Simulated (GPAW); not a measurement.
# Ga (P2_1/m): the Ga K absorption edge, part 3 of 3

Aim: the dependence of the Ga K near-edge features of Ga (P2_1/m) on volume.

GPAW 26.7.0; X-ray absorption from dipole matrix elements to empty bands, plane-wave PAW LDA.

So far. Step 4 (Spectrum with XCH, Ga atom 1): The energy difference (zero at 10380 eV) isn't read as a photon energy: for so heavy an absorber the terms left out (the hole's spin, the functional's error) amount to tens of eV or more. Step 6 (Spectrum with XCH, Ga atom 1): Against the first run the r.m.s. difference is 6 %. Another feature, at 10.8 eV (1.26), becomes the highest below 24 eV; the one at 2.8 eV (1.31) is now at 3.0 eV (1.26).

This is not the structure that Ga takes at ambient pressure and room temperature (space group No. 64); it is a model or a phase of other conditions.

## Step 8: Spectrum with XCH, Ga atom 1

Shorter bonds are expected to push antibonding states and scattering resonances up, and longer ones down; the cell is scaled to test that.

Changed against the first core-hole run: volume scale from 1 to 0.97.

Input file xas.py:

```python
import numpy as np
from ase import Atoms
from ase.parallel import parprint, paropen
from gpaw import GPAW, PW, FermiDirac, Mixer, MixerDif, setup_paths
from gpaw.test import gen
setup_paths.insert(0, '.')
gen('Ga', name='fch1s', xcname='LDA', corehole=(1, 0, 1), write_xml=True)
from gpaw.mpi import world
world.barrier()

atoms = Atoms('Ga12',
    cell=[[0, 6.49691792, 0],
     [4.08021546, -3.24845896, -3.94996463],
     [-4.17085043, 3.24845896, -3.94996463]],
    scaled_positions=[[0.29150428, 0.53142087, 0.6984123],
     [0.45817095, 0.19808754, 0.03174563],
     [0.79150429, 0.53142087, 0.6984123],
     [0.95817095, 0.19808754, 0.03174563],
     [0.62483762, 0.8647542, 0.36507897],
     [0.12483762, 0.8647542, 0.36507897],
     [0.37516238, 0.1352458, 0.63492103],
     [0.54182905, 0.80191246, 0.96825437],
     [0.87516238, 0.1352458, 0.63492103],
     [0.04182905, 0.80191246, 0.96825437],
     [0.70849571, 0.46857913, 0.3015877],
     [0.20849571, 0.46857913, 0.3015877]],
    pbc=True)
atoms.calc = calc = GPAW(legacy_gpaw=True, mode=PW(430), xc='LDA', setups={0: 'fch1s'},
    kpts={'size': (3, 3, 3), 'gamma': True}, occupations=FermiDirac(0.1),
    charge=-1, mixer=Mixer(0.1, 5, 50), maxiter=150,
    convergence={'density': 0.0001}, txt='scf.txt')
energy = atoms.get_potential_energy() + calc.get_reference_energy()
ef = calc.get_fermi_level()
out = dict(energy=energy, fermi=ef, forces=atoms.get_forces().tolist())
parprint(f'all-electron energy {energy:.4f} eV, Fermi level {ef:.4f} eV')
ev = np.array([[calc.get_eigenvalues(k, s) for k in range(len(calc.get_ibz_k_points()))] for s in range(calc.get_number_of_spins())])
out['homo'], out['lumo'], out['counts'] = ev[ev < ef].max(), ev[ev > ef].min(), sorted(set((ev < ef).sum((0, 2)).tolist()))
out['filled'] = (ev[:, 0] < ef).sum(1).tolist()

from ase.units import Ha
from gpaw.xas import dipole_matrix_elements
nb = int(calc.get_number_of_electrons() / 2) + 129
top, nb = nb, nb + 8 + nb // 12
nscf = calc.fixed_density(kpts={'size': (4, 4, 4), 'gamma': True}, nbands=nb,
    convergence={'bands': top, 'eigenstates': 1e-5}, maxiter=60, txt='nscf.txt')
cell = atoms.cell.array
ops = [cell.T @ U.T @ np.linalg.inv(cell.T) for U in nscf.wfs.kd.symmetry.op_scc]
E = np.arange(-6, 34, 0.1)
fwhm = np.interp(E, [4, 25], [1.82, 3.5])
Y, X, zero, highest = 0, 0, 1e9, 1e9
for spin in range(nscf.get_number_of_spins()):
    wfs = nscf.wfs
    A = dipole_matrix_elements(wfs.setups[0])
    eps = np.zeros((wfs.kd.nibzkpts, nb))
    d = np.zeros((3, A.shape[1], wfs.kd.nibzkpts, nb), complex)
    for kpt in wfs.kpt_u:
        if kpt.s == spin and 0 in kpt.P_ani:
            eps[kpt.k] = kpt.eps_n * Ha
            d[:, :, kpt.k] = (kpt.weight * wfs.nspins / 2) ** 0.5 * np.inner(A, kpt.P_ani[0])
    world.sum(eps)
    world.sum(d)
    T = np.einsum('amkn,bmkn->abkn', d, d.conj()).real
    T = sum(np.einsum('ai,ijkn,bj->abkn', R, T, R) for R in ops) / len(ops)
    empty = eps > ef
    zero, highest = min(zero, eps[empty].min()), min(highest, eps[:, top - 1].min())
    lines = [(eps, T, empty)] if spin == 0 else lines + [(eps, T, empty)]
for eps, T, empty in lines:
    f = np.einsum('aakn->akn', T).reshape(3, -1)
    x = eps.ravel() - zero
    w = np.interp(x, E, fwhm) / 2.35482
    g = np.exp(-0.5 * ((E[:, None] - x) / w) ** 2) / (w * (2 * np.pi) ** 0.5)
    Y = Y + (f * empty.ravel()) @ g.T
    X = X + (f * ~empty.ravel()) @ g.T
out.update(E=E.round(2).tolist(), xas=Y.tolist(), xes=X.tolist(), zero=zero, valid=highest - zero, nk=len(eps), nb=nb)
for i in range(0, len(E), 10):
    parprint(f'{E[i]:7.2f}', *(f'{v:10.3e}' for v in Y[:, i]))
import json
with paropen('out.json', 'w') as f:
    json.dump(out, f)
```

The run is started by

```sh
$ OMP_NUM_THREADS=1 mpirun -n 2 gpaw python xas.py
```

Numbers of over 12 decimals in the logs are rounded to 6 here.

The log of the run:

```text
Input parameters:
  charge: -1
  convergence: {density: 0.0001}
  kpts: {gamma: True,
         size: (3, 3, 3)}
  maxiter: 150
  mixer: {backend: pulay,
          beta: 0.1,
          method: separate,
          nmaxold: 5,
          weight: 50}
  mode: {ecut: 430.0,
         name: pw}
  occupations: {fixmagmom: False,
                name: fermi-dirac,
                width: 0.1}
  setups: {0: fch1s}

Initialize ...

[...]
*p    :     0.576803
*d    :     0.000000
--------------------------------

Diagonalizing with gridspacing h=0.050

state   all-electron     PAW
-------------------------------
4s:      -0.729245    -0.729478
4p:      -0.423197    -0.423398
*d:                   -0.111370
*f:                   -0.021469
-------------------------------
all-electron energy -623358.7929 eV, Fermi level 6.5030 eV
[...]
32.00  1.105e-07  1.074e-07  9.343e-08
  33.00  1.272e-07  9.533e-08  9.834e-08
[key lines of the parts left out:]
Converged after 15 iterations.
Dipole moment: (0.032480, -0.055514, -0.013223) |e|*Ang
Free energy:    -51.789285
Fermi level: 6.50296
```

Wall time 4.6 min (2 MPI ranks of Arm Neoverse V1, shared host); peak memory 0.55 GiB; 9.2 min of CPU time.

```csv
E (eV),first run,this run
-2.0,0.01,0.00
-1.0,0.10,0.09
0.0,0.50,0.47
1.0,0.98,0.95
2.0,1.22,1.19
3.0,1.31,1.29
4.0,1.22,1.20
5.0,1.18,1.15
6.0,1.21,1.19
7.0,1.27,1.25
8.0,1.21,1.21
9.0,1.21,1.18
10.0,1.28,1.26
11.0,1.21,1.24
12.0,0.96,1.05
13.0,0.68,0.76
14.0,0.58,0.60
15.0,0.66,0.65
16.0,0.76,0.75
17.0,0.77,0.78
18.0,0.77,0.77
19.0,0.77,0.78
20.0,0.75,0.77
21.0,0.71,0.73
22.0,0.68,0.69
23.0,0.65,0.65
24.0,0.63,0.62
25.0,0.62,0.61
26.0,0.62,0.61
27.0,0.61,0.62
28.0,0.60,0.60
```

The scaled spectrum changes by 3 % r.m.s. The highest intensity below 24 eV goes from 2.8 eV (1.31) to 3.0 eV (1.29).

The photon energy of the zero moves by +0.01 eV.

## Step 9: Supercell without a hole, the energy reference

The cell changes for the next run, so it gets a reference energy of its own.

The cell differs from the one that the last finished run ended in (a 6.497 → 6.692 Å, b 6.542 → 6.739 Å, c 6.599 → 6.797 Å).

Input file scf.py:

```python
import numpy as np
from ase import Atoms
from ase.parallel import parprint, paropen
from gpaw import GPAW, PW, FermiDirac, Mixer, MixerDif, setup_paths
from gpaw.test import gen
setup_paths.insert(0, '.')
gen('Ga', name='nch1s', xcname='LDA', corehole=(1, 0, 0), write_xml=True)
from gpaw.mpi import world
world.barrier()

atoms = Atoms('Ga12',
    cell=[[0, 6.6919408, 0],
     [4.20269436, -3.3459704, -4.0685337],
     [-4.29604999, 3.3459704, -4.0685337]],
    scaled_positions=[[0.29150428, 0.53142087, 0.6984123],
     [0.45817095, 0.19808754, 0.03174563],
     [0.79150429, 0.53142087, 0.6984123],
     [0.95817095, 0.19808754, 0.03174563],
     [0.62483762, 0.8647542, 0.36507897],
     [0.12483762, 0.8647542, 0.36507897],
     [0.37516238, 0.1352458, 0.63492103],
     [0.54182905, 0.80191246, 0.96825437],
     [0.87516238, 0.1352458, 0.63492103],
     [0.04182905, 0.80191246, 0.96825437],
     [0.70849571, 0.46857913, 0.3015877],
     [0.20849571, 0.46857913, 0.3015877]],
    pbc=True)
atoms.calc = calc = GPAW(legacy_gpaw=True, mode=PW(430), xc='LDA', setups={0: 'nch1s'},
    kpts={'size': (3, 3, 3), 'gamma': True}, occupations=FermiDirac(0.1),
    charge=0, mixer=Mixer(0.1, 5, 50), maxiter=150,
    convergence={'density': 0.0001}, txt='scf.txt')
energy = atoms.get_potential_energy() + calc.get_reference_energy()
ef = calc.get_fermi_level()
out = dict(energy=energy, fermi=ef, forces=atoms.get_forces().tolist())
parprint(f'all-electron energy {energy:.4f} eV, Fermi level {ef:.4f} eV')
ev = np.array([[calc.get_eigenvalues(k, s) for k in range(len(calc.get_ibz_k_points()))] for s in range(calc.get_number_of_spins())])
out['homo'], out['lumo'], out['counts'] = ev[ev < ef].max(), ev[ev > ef].min(), sorted(set((ev < ef).sum((0, 2)).tolist()))
out['filled'] = (ev[:, 0] < ef).sum(1).tolist()
import json
with paropen('out.json', 'w') as f:
    json.dump(out, f)
```

The run is started by

```sh
$ OMP_NUM_THREADS=1 mpirun -n 2 gpaw python scf.py
```

The log of the run:

```text
Input parameters:
  convergence: {density: 0.0001}
  kpts: {gamma: True,
         size: (3, 3, 3)}
  maxiter: 150
  mixer: {backend: pulay,
          beta: 0.1,
          method: separate,
          nmaxold: 5,
          weight: 50}
  mode: {ecut: 430.0,
         name: pw}
  occupations: {fixmagmom: False,
                name: fermi-dirac,
                width: 0.1}
  setups: {0: nch1s}

Initialize ...

[...]
4s(2) :    -0.336865     1.140380
*s    :     0.663135
4p(1) :    -0.100461     1.012264
*p    :     0.899539
*d    :     0.000000
--------------------------------

Diagonalizing with gridspacing h=0.050

state   all-electron     PAW
-------------------------------
4s:      -0.336865    -0.337024
4p:      -0.100461    -0.100552
*d:                    0.030615
*f:                    0.065359
-------------------------------
all-electron energy -633738.8869 eV, Fermi level 5.5305 eV
[key lines of the parts left out:]
Converged after 11 iterations.
Dipole moment: (0.000000, -0.000000, 0.000000) |e|*Ang
Free energy:    -42.322507
Fermi level: 5.53046
```

The job ended after 24 s (2 MPI ranks; peak memory 0.26 GiB; 48 s of CPU time).

Reference energy: -633738.887 eV with the cores included.

## Step 10: Spectrum with XCH, Ga atom 1

Shorter bonds are expected to push antibonding states and scattering resonances up, and longer ones down; the cell is scaled to test that.

Changed against the first core-hole run: volume scale from 1 to 1.06.

xas.py, as its differences from that of step 8:

```diff
@@ -11,5 +11,5 @@
 atoms = Atoms('Ga12',
-    cell=[[0, 6.49691792, 0],
-     [4.08021546, -3.24845896, -3.94996463],
-     [-4.17085043, 3.24845896, -3.94996463]],
+    cell=[[0, 6.6919408, 0],
+     [4.20269436, -3.3459704, -4.0685337],
+     [-4.29604999, 3.3459704, -4.0685337]],
     scaled_positions=[[0.29150428, 0.53142087, 0.6984123],
@@ -41,5 +41,5 @@
 from gpaw.xas import dipole_matrix_elements
-nb = int(calc.get_number_of_electrons() / 2) + 129
+nb = int(calc.get_number_of_electrons() / 2) + 140
 top, nb = nb, nb + 8 + nb // 12
-nscf = calc.fixed_density(kpts={'size': (4, 4, 4), 'gamma': True}, nbands=nb,
+nscf = calc.fixed_density(kpts={'size': (3, 3, 3), 'gamma': True}, nbands=nb,
     convergence={'bands': top, 'eigenstates': 1e-5}, maxiter=60, txt='nscf.txt')
```

The run is started by

```sh
$ OMP_NUM_THREADS=1 mpirun -n 2 gpaw python xas.py
```

The log of the run:

```text
Input parameters:
  charge: -1
  convergence: {density: 0.0001}
  kpts: {gamma: True,
         size: (3, 3, 3)}
  maxiter: 150
  mixer: {backend: pulay,
          beta: 0.1,
          method: separate,
          nmaxold: 5,
          weight: 50}
  mode: {ecut: 430.0,
         name: pw}
  occupations: {fixmagmom: False,
                name: fermi-dirac,
                width: 0.1}
  setups: {0: fch1s}

Initialize ...

[...]
*p    :     0.576803
*d    :     0.000000
--------------------------------

Diagonalizing with gridspacing h=0.050

state   all-electron     PAW
-------------------------------
4s:      -0.729245    -0.729478
4p:      -0.423197    -0.423398
*d:                   -0.111370
*f:                   -0.021469
-------------------------------
all-electron energy -623358.5482 eV, Fermi level 5.5802 eV
[...]
32.00  1.603e-07  1.017e-07  1.157e-07
  33.00  1.710e-07  1.017e-07  1.184e-07
[key lines of the parts left out:]
Converged after 15 iterations.
Dipole moment: (0.036406, -0.038788, -0.005479) |e|*Ang
Free energy:    -51.548214
Fermi level: 5.58022
```

It took 3.2 min on 2 MPI ranks; peak memory 0.43 GiB; 6.3 min of CPU time.

```csv
E (eV),first run,this run
-2.0,0.01,0.00
-1.0,0.10,0.08
0.0,0.50,0.41
1.0,0.98,0.92
2.0,1.22,1.39
3.0,1.31,1.37
4.0,1.22,1.27
5.0,1.18,1.28
6.0,1.21,1.17
7.0,1.27,1.25
8.0,1.21,1.38
9.0,1.21,1.29
10.0,1.28,1.21
11.0,1.21,1.06
12.0,0.96,0.75
13.0,0.68,0.60
14.0,0.58,0.65
15.0,0.66,0.71
16.0,0.76,0.73
17.0,0.77,0.74
18.0,0.77,0.76
19.0,0.77,0.78
20.0,0.75,0.76
21.0,0.71,0.72
22.0,0.68,0.68
23.0,0.65,0.66
24.0,0.63,0.63
25.0,0.62,0.62
26.0,0.62,0.62
27.0,0.61,0.63
28.0,0.60,0.64
```

This run also has another mesh (3×3×3 against 4×4×4), so the 8 % r.m.s. difference can't be laid on the changed setting alone. The highest intensity below 24 eV goes from 2.8 eV (1.31) to 2.4 eV (1.45).

The photon energy of the zero moves by -0.01 eV.

## Step 11: The volumes side by side

```csv
volume,nearest distance (Å),shift of the zero (eV),maximum 1 (eV above own zero)
0.94,2.654,+0.02,3.0
0.97,2.682,+0.01,3.0
1,2.710,+0.00,2.8
1.06,2.763,-0.01,2.4
```

The curves, each shifted by its zero's change so that they share one photon-energy axis, counted from the zero at V × 1:

```csv
E (eV),V × 0.94,V × 0.97,V × 1,V × 1.06
-2.0,0.00,0.00,0.01,0.00
-1.0,0.09,0.09,0.10,0.08
0.0,0.45,0.47,0.50,0.42
1.0,0.92,0.95,0.98,0.93
2.0,1.16,1.19,1.22,1.39
3.0,1.26,1.29,1.31,1.37
4.0,1.19,1.20,1.22,1.27
5.0,1.13,1.15,1.18,1.27
6.0,1.15,1.18,1.21,1.17
7.0,1.23,1.25,1.27,1.25
8.0,1.21,1.21,1.21,1.38
9.0,1.16,1.18,1.21,1.29
10.0,1.23,1.26,1.28,1.21
11.0,1.26,1.24,1.21,1.06
12.0,1.13,1.05,0.96,0.75
13.0,0.86,0.76,0.68,0.60
14.0,0.65,0.61,0.58,0.65
15.0,0.64,0.65,0.66,0.71
16.0,0.74,0.75,0.76,0.73
17.0,0.79,0.78,0.77,0.74
18.0,0.78,0.77,0.77,0.76
19.0,0.78,0.78,0.77,0.78
20.0,0.78,0.77,0.75,0.76
21.0,0.74,0.73,0.71,0.72
22.0,0.69,0.69,0.68,0.68
23.0,0.66,0.65,0.65,0.66
24.0,0.62,0.62,0.63,0.63
25.0,0.60,0.61,0.62,0.62
26.0,0.60,0.61,0.62,0.62
27.0,0.61,0.62,0.61,0.63
28.0,0.61,0.60,0.60,0.64
```

## Step 12: Outcome

| Property | Result |
| --- | --- |
| absorber and edge | Ga K, atom 1 of the ground-state input (counted from 1) |
| surroundings | 6 Ga at 2.71 to 2.81 Å, 2 Ga at 2.84 Å and 2 Ga at 3.28 Å (10-fold, site symmetry m) |
| highest intensity below 24 eV | 2.8 eV above the zero, height 1.31 |

**Reading.** From V × 0.94 to V × 1.06 the nearest distance grows by 0.108 Å and the zero moves by -0.03 eV. Above their own zero, the maxima move from 3.0 to 2.4 eV. The meshes differ between volumes, which adds to the changes. The Ga K edge of atom 1, with 6 Ga at 2.71 to 2.81 Å, 2 Ga at 2.84 Å and 2 Ga at 3.28 Å (10-fold, site symmetry m), has its highest intensity of the first 24 eV at 2.8 eV above the zero, 1.3 times the mean level of the first 20 eV (Gaussian full width 1.82 eV up to 4 eV, rising linearly to 3.5 eV at 25 eV). At the Ga K edge of atom 1 polarisation matters most near 2.2 eV, where the curves differ by 0.4 on this scale. The script folds with a Gaussian, whereas the core hole's own line is a Lorentzian, so the onset is too steep and the first peak too high. The mesh is coarse (0.30 Å⁻¹ between points), so small maxima may be mesh ripples. Lifetime broadening is put in by hand, and intensities beyond about 20 eV depend on it and on the partial waves; weight that the partial waves miss at high energy is lost. The structure is a computed Materials Project entry and may be a hypothetical form.

[Banner, clock and machine lines of the logs are left out without a mark of their own.]

[Logs are printed without paths, hosts, clocks, repeated set-up lines and the standing remarks that a program may print on its own settings, such as how far it seeks lower states.]

[Hosts, paths, dates, database ids (printed as entryN), source tags and the programs' standing remarks are cut or masked in the printed files.]

[Lists of maxima count a maximum above −3 eV only where it reaches 4 % of the highest in the window and stands out from its surroundings by 2 % of it (1.5 % where it reaches 55 %); shoulders and weaker maxima are passed over, and of the rest the first, up to two pre-edge ones and the few strongest are named.]
